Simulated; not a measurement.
# Charge state −1 of O_N in AlN (F-43m), part 2 of 2

One charge state (−1) of a substitutional impurity in AlN (F-43m), run in a cell of 54 host atoms with 1 N taken out and 1 O put in.

Plane-wave PAW DFT, r2SCAN; relaxation and single points of a defect supercell at fixed charge in a uniform background.

So far: Starting point; Relaxation, r2SCAN.

**3. Single point on the relaxed structure**

Level of this step: plane-wave PAW DFT, r2SCAN; single point of a charged defect supercell on the structure relaxed with r2SCAN; PAW set soft_1.

Defect states can disperse in a cell of this size, so the energy is taken again at a 2×2×2 shifted mesh, on the relaxed structure. This run also reports how far each state near the gap is spread.

The sampling is now a 2×2×2 shifted mesh.

Contents of qm1.point/input.yaml:

```yaml
crystal:
  checkpoint: "../qm1.relax.run"
  host: checkpoint
total_charge: -1
basis:
  ecutwfc: 500
  xc_grid: 2
hamiltonian:
  xc: r2scan
  pseudopotentials: { kind: paw, paw: { folder: soft_1 } }
kpoints:
  mp_grid: { grid: [2, 2, 2], shift: [0.5, 0.5, 0.5] }
scf:
  occupations: { method: fermi_dirac, width: 0.01 }
  max_iter: 80
output:
  forces: true
  eigenvalues: true
  charged_corrections:
    epsilon: 4.64
    static_epsilon: 8.51
    defect_position: [0.416667, 0.416667, 0.416667]
  eigenstates: { localisation: true }
  populations: true
  band_densities: [{ bands: [v1, v1] }, { bands: [c1, c1] }]
  write_density: true
  write_potential: true
  volumetric_format: npy
checkpoint:
  read: "../qm1.relax.run"
  write: "../qm1.point.run"
  compress: false
  write_wavefunctions: false
  write_every: 100000
```

Started as:

```bash
$ dft run input.yaml --threads 4 --pin off --max-ram 7536MiB --backend cpu --events-out ev --progress --plain --runs-dir out
```

Numbers of over 12 decimals in the logs are rounded to 6 here.

What it wrote:

```text
[...]
crystal.checkpoint: the structure is that of <dir>, a `relax` run, at its step 7: its result, under r2scan at a charge of -1 e; 54 atoms read, 0 with a starting moment; crystal.structure_sha256 for this input is
[...]
Crystal: 54 atoms, lattice volume = 563.102 Å³
Basis set: ecut = 500 eV, 14331 PW (Γ), exchange–correlation on 144×144×144 points (8 copies of the dense FFT grid, shifted against one another)
Bands: 163, of which v1, the nominal top of the filled ones, is band 109 counted from 1 (108 counted from 0)
Symmetry: 1 space group operations
[...]
k-points: 4 of 8 (time reversal used)
[...]
Stability of the state it starts from, as read at its close in the unpolarized treatment: not read negative (Ritz values of 1 − χ₀K, real part plus size of imaginary part, from 0.89 to 1.8, by its mixing steps under no symmetry)
[...]
SCF iter   9: F=-25238.172062 eV  HF=-25238.172062 eV  |F-HF|=1.08e-9  |Δ(HF+E_count)|=  5.89e-10  Δρ=7.85e-7  dr2=3.26e-9  dr2_τ=2.41e-10  ethr=4.59e-11  ⟨swp⟩=7.0  Hψ=3046  notcnv=0
SCF 1 converged in 9 iterations: F = -25238.172062 eV  dr2 = 3.26e-9
[...]
SCF converged after 9 iterations
Free energy (F): -25238.172062 eV
[...]
Internal energy: -25238.172062 eV  (E = F + TS)
E sigma→0 (E₀):  -25238.172062 eV
Fermi energy:    11.538717 eV
[...]
--- Forces (eV/Å), atoms counted from 1 ---
  atom   1  Al     0.26970916     0.26937872     0.27458956
  atom   2  N     -0.05060364    -0.05256110    -0.05228356
  [... 13 atoms left out ...]
  atom  16  N     -0.24990073     0.17942550    -0.05424961
  [... 9 atoms left out ...]
  atom  26  N      0.23493132     0.23487232    -0.14447959
  atom  27  Al    -0.12344285    -0.11802666    -0.12252821
  atom  28  O      0.05005022     0.03069914     0.02722153
  atom  29  Al     0.25946323     0.27467051    -0.22107352
  [... 2 atoms left out ...]
  atom  32  N     -0.05867985     0.16768026    -0.24375563
  atom  33  Al     0.24951716    -0.20745835     0.27918361
  [... 6 atoms left out ...]
  atom  40  N      0.17029130    -0.24225486    -0.05414038
  [... 3 atoms left out ...]
  atom  44  N      0.16060410    -0.05890673    -0.23869740
  atom  45  Al    -0.20131754     0.25666813     0.27010535
  [... 9 atoms left out ...]
  max |Σ_I F_I| component: 2.54e-2 eV/Å
--- Charged-cell corrections in eV (Makov–Payne, q = -1.000 e, ε = 4.640 of the electrons, 8.510 with the ions) ---
[...]
E_corr1          = +0.542727  (monopole, q²α_M/2εL)
  F Makov-Payne    = n/a  (the rows are of the electrons' constant alone; dft place-levels tells what screens the charge)
[...]
--- Band table (eV) ---
[...]
[... further k-points left out ...]
--- Löwdin populations: 54 sites ---
  site symbol       q [e]
     0     Al      1.9276
     1      N      6.0476
  [... 13 atoms left out ...]
    15      N      6.0524
  [... 9 atoms left out ...]
    25      N      6.0522
    26     Al      1.9117
    27      O      6.8062
    28     Al      1.9082
  [... 2 atoms left out ...]
    31      N      6.0521
    32     Al      1.9080
  [... 6 atoms left out ...]
    39      N      6.0524
  [... 3 atoms left out ...]
    43      N      6.0522
    44     Al      1.9074
  [... 9 atoms left out ...]
  spilling = 0.008936 (of n_electrons = 218.000000)
--- Band densities, each state counted as filled ---
  window                                       electrons  max residual (eV)  cut levels
  bands: [v1, v1]                               2.000000             2.1e-9           0
  bands: [c1, c1]                               2.000000             3.7e-4           0
```

Elapsed: 57 s, on 4 threads of Arm Neoverse V1, shared host; peak memory 2.5 GiB; 3.6 min of CPU time.

In the SCF lines HF is the Harris–Foulkes energy and dr2 the Hartree energy of the density residual, in eV; the loop may stop once dr2 is under the threshold and the program's other checks hold. Hψ counts applications of the Hamiltonian.

Under r2SCAN at a 2×2×2 shifted mesh the largest force component on this structure is 0.35 eV/Å, so it isn't at rest in these settings.

States next to the filling edge at the first k-point, on the run's own zero (eigenstates.tsv). The participation number counts the atoms that a state is spread over, of 54; bands count from 0.

| spin | band | energy (eV) | occupation | participation | largest share on | share |
| --- | --- | --- | --- | --- | --- | --- |
| both | 103 | 6.311 | 2.00 | 27.6 | N2 | 0.08 |
| both | 104 | 6.386 | 2.00 | 30.1 | N52 | 0.06 |
| both | 105 | 6.387 | 2.00 | 30.0 | N36 | 0.06 |
| both | 106 | 6.614 | 2.00 | 28.4 | N4 | 0.06 |
| both | 107 | 6.615 | 2.00 | 28.4 | N20 | 0.06 |
| both | 108 | 11.315 | 2.00 | 37.4 | O28 | 0.07 |
| both | 109 | 11.776 | 0.00 | 49.8 | Al33 | 0.03 |
| both | 110 | 11.780 | 0.00 | 49.9 | Al29 | 0.03 |
| both | 111 | 11.802 | 0.00 | 51.0 | N20 | 0.03 |
| both | 112 | 12.299 | 0.00 | 49.5 | Al29 | 0.03 |
| both | 113 | 12.564 | 0.00 | 49.9 | Al45 | 0.03 |

Under r2SCAN at the first k-point of a 2×2×2 shifted mesh, the highest filled state is spread over 37 of 54 atoms, and the lowest empty one, 0.46 eV above it, is spread over 50 of 54 atoms.

Löwdin populations of the atoms near the centre, and their excess over far atoms of the same element, which can also hold differences between inequivalent host sites (the log counts sites from 0):

| atom | distance from the centre (Å) | electrons | excess |
| --- | --- | --- | --- |
| O28 | 0.02 | 6.806 | - |
| Al45 | 1.93 | 1.907 | -0.016 |
| Al33 | 1.93 | 1.908 | -0.015 |
| Al29 | 1.94 | 1.908 | -0.015 |
| Al27 | 1.96 | 1.912 | -0.011 |
| N44 | 3.08 | 6.052 | -0.001 |
| N32 | 3.08 | 6.052 | -0.001 |
| N40 | 3.09 | 6.052 | -0.001 |

Smooth density of the highest filled band in the ac plane at fractional y = 0.417, through the centre, with atoms of N and O within 0.45 Å of it.

Values in units of 1e-2 Å⁻³, 13 rows by 16 columns, each cell a mean:
```
0.3 0.1 0.1 0.1 0.3 0.4 0.4 0.2 0.1 0.2 0.3 0.2 0.1 0.2 0.5 0.6
0.3 0.1 0.1 0.1 0.1 0.2 0.4 0.3 0.2 0.1 0.1 0.1 0.1 0.2 0.3 0.4
0.4 0.5 0.2 0.1 0.1 0.3 0.7 0.4 0.1 0.1 0.1 0.3 0.2 0.1 0.2 0.2
0.3 0.9 0.6 0.1 0.2 0.3 1.1 0.8 0.2 0.2 0.1 0.2 0.4 0.1 0.1 0.1
0.3 0.2 0.1 0.3 0.7 0.6 0.3 0.2 0.2 0.3 0.4 0.2 0.1 0.1 0.2 0.3
0.2 0.1 0.2 0.4 0.7 0.6 0.5 0.4 0.3 0.2 0.2 0.2 0.1 0.1 0.2 0.2
0.3 0.5 0.1 0.4 0.3 0.3 1.2 0.4 0.4 0.3 0.2 0.4 0.2 0.2 0.2 0.2
0.6 1.2 0.6 0.2 0.5 0.5 4.0 2.7 0.3 0.5 0.2 1.0 1.0 0.4 0.4 0.4
0.3 0.2 0.3 0.2 0.6 0.6 0.5 0.6 0.2 0.7 0.5 0.2 0.4 0.2 0.3 0.4
0.2 0.1 0.1 0.2 0.3 0.5 0.5 0.4 0.4 0.7 0.6 0.2 0.1 0.1 0.2 0.3
0.1 0.1 0.1 0.2 0.2 0.2 0.2 0.2 0.3 0.3 0.2 0.2 0.2 0.1 0.1 0.1
0.2 0.5 0.2 0.1 0.1 0.2 1.0 0.7 0.1 0.1 0.1 0.8 0.7 0.1 0.1 0.1
0.2 0.2 0.2 0.1 0.2 0.3 0.6 0.5 0.2 0.2 0.2 0.3 0.4 0.3 0.3 0.3
```
Columns run along a (9.3 Å), rows up along c (9.3 Å). Atoms in or near the plane, at fractional coordinates: N at (0.08, 0.08), N at (0.08, 0.42), N at (0.08, 0.75), N at (0.42, 0.08), O at (0.42, 0.42), N at (0.42, 0.75), N at (0.75, 0.08), N at (0.75, 0.42), N at (0.75, 0.75).

Smooth density of the lowest empty band in the ac plane at fractional y = 0.417, through the centre, with atoms of N and O within 0.45 Å of it.

Values in units of 1e-2 Å⁻³, 13 rows by 16 columns, each cell a mean:
```
0.3 0.1 0.1 0.1 0.3 0.5 0.4 0.3 0.2 0.2 0.3 0.2 0.2 0.2 0.2 0.4
0.3 0.2 0.1 0.1 0.1 0.3 0.4 0.3 0.2 0.1 0.1 0.1 0.1 0.2 0.2 0.2
0.7 0.8 0.3 0.2 0.2 0.5 1.2 0.5 0.2 0.1 0.1 0.4 0.4 0.1 0.2 0.2
0.3 0.9 0.7 0.2 0.3 0.3 0.7 0.4 0.1 0.3 0.2 0.3 0.5 0.1 0.1 0.2
0.3 0.2 0.2 0.2 0.7 0.7 0.3 0.2 0.1 0.3 0.5 0.2 0.1 0.1 0.1 0.3
0.3 0.2 0.1 0.3 0.5 0.6 0.6 0.5 0.3 0.2 0.3 0.3 0.1 0.1 0.1 0.2
0.6 0.6 0.2 0.3 0.2 0.3 1.1 0.4 0.5 0.3 0.1 0.3 0.3 0.2 0.2 0.2
1.0 1.4 0.6 0.4 0.6 0.5 3.7 2.5 0.3 0.6 0.3 1.0 1.5 0.6 0.4 0.4
0.3 0.3 0.2 0.2 0.7 0.7 0.5 0.6 0.2 0.6 0.5 0.3 0.6 0.3 0.3 0.4
0.2 0.1 0.2 0.2 0.3 0.6 0.6 0.4 0.4 0.4 0.4 0.2 0.2 0.2 0.1 0.2
0.2 0.2 0.2 0.3 0.2 0.2 0.3 0.2 0.3 0.2 0.2 0.3 0.2 0.2 0.1 0.1
0.3 0.7 0.2 0.2 0.2 0.2 0.7 0.6 0.2 0.2 0.2 1.0 0.8 0.2 0.1 0.1
0.3 0.5 0.3 0.2 0.3 0.4 0.8 0.9 0.4 0.3 0.3 0.4 0.8 0.5 0.3 0.3
```
Columns run along a (9.3 Å), rows up along c (9.3 Å). Atoms in or near the plane, at fractional coordinates: N at (0.08, 0.08), N at (0.08, 0.42), N at (0.08, 0.75), N at (0.42, 0.08), O at (0.42, 0.42), N at (0.42, 0.75), N at (0.75, 0.08), N at (0.75, 0.42), N at (0.75, 0.75).

Valence density in the ac plane at fractional y = 0.417, through the centre, with atoms of N and O within 0.45 Å of it. It is the smooth field of the valence electrons, not physical close to the nuclei.

Ten even steps from '0' (0.1 e/Å³) to '9' (6.6 e/Å³), each cell a mean:
```
00000000000000000000000000
00000000000000000000000000
00000000000000000000000000
11100000011000000111000000
23310000134210000133200000
24431000035420000135410000
13442000013431000024421000
01221000001221000001211000
00000000000000000000000000
00000000000000000000000000
00000000000000000000000000
11100000011000000111000000
23310000135310000133200000
24431000039930000135410000
13442000016851000024431000
01221000001221000001211000
00000000000000000000000000
00000000000000000000000000
00000000000000000000000000
11100000011000000111000000
23310000123210000133200000
24431000025420000135410000
13442000013431000024421000
01221000001221000001211000
```
Columns run along a (9.3 Å), rows up along c (9.3 Å). Atoms in or near the plane, at fractional coordinates: N at (0.08, 0.08), N at (0.08, 0.42), N at (0.08, 0.75), N at (0.42, 0.08), O at (0.42, 0.42), N at (0.42, 0.75), N at (0.75, 0.08), N at (0.75, 0.42), N at (0.75, 0.75).

From the caveats of place-levels on the r2SCAN run of this state at a 2×2×2 shifted mesh, each cut to its opening words:

- charge −1: how wide its charge is, is not read beside other atoms or cores, and a band state would take no correction
- charge −1: a band-filling correction moves a carrier to the host's band edge, which changes its energy by -0.541 eV
- charge −1: its alignment with the host at atomic sites is doubtful: the mean over the far sites moves by -0.1214 eV from their farther parts to their nearer, more than [...]
- charge −1: the host's ions (past the first shell or, of a walk that freed a part, those that it held) aren't shown at rest: they stand up to 0.031 Å off their sites, 0.20 [...]
- charge −1: its displacements don't fall off away from the defect: farther atoms stand 0.026 Å off the host's places

**4. Outcome**

| Item | Value |
| --- | --- |
| charge | −1 |
| total moment | none, the run has no spin polarisation |
| energy gained in the first finished relaxation of this state as set up | 1.27 eV, from the randomly displaced start |
| largest displacement from the ideal sites | 0.07 Å |
| neighbours of O28 | Al 1.94, Al 1.94, Al 1.94, Al 1.95, N 3.08, N 3.09, N 3.09, N 3.09, N 3.09, N 3.09, N 3.09, N 3.09, N 3.09, N 3.11 Å |
| move of O28 off its site | 0.01 Å |
| highest filled state at the first k-point | spread over 37 of 54 atoms |
| lowest empty state at the first k-point | 0.46 eV above it, spread over 50 of 54 atoms |

At charge −1 the cell relaxes by 1.27 eV from its start (a figure that depends in part on that start) in its first finished relaxation; after the last one (r2SCAN) atoms stand up to 0.07 Å from the ideal sites; at the first k-point the highest filled state is spread over 37 of 54 atoms and the lowest empty one lies 0.46 eV above it. place-levels (r2SCAN) holds charge −1 at 0 μB (lowest) and 2 μB (0.48 eV over the lowest), and puts (0/−1) at 3.92 eV (with band filling) (no change of the lowest state) above the valence top, with a gap of 3.92 eV. The energy fell by 1.271 eV from the randomly displaced start; against the sites as typed, Al27 ends farthest off, by 0.07 Å, once the mean shift is taken out. Against a neutral run at the same places, place-levels reads the difference in charge as wide (2.62 Å where it is widest against the cell, wide from 1.31 Å); the carrier so read can be that of either run. Under r2SCAN at a 2×2×2 shifted mesh, the place-levels run that reads this state adds a band-filling term of -0.54 eV, which it does where it finds carriers beyond a band edge of the host. Limits: r2SCAN makes the gap too small and tends to spread out bound carriers; force components of up to 0.35 eV/Å remain in a run at the final settings.

[Logs are printed without paths, hosts, clocks, repeated set-up lines and the standing remarks that a program may print on its own settings, such as how far it seeks lower states.]

[Hosts, paths, dates, database ids (printed as entryN), source tags and the programs' standing remarks are cut or masked in the printed files.]

[A defect's name tells the site on which it was built; relaxed atoms can leave that site.]

[For some hosts the program warned that the k-mesh of the response run may be too coarse for force constants and the static dielectric constant; such warnings are not shown here.]
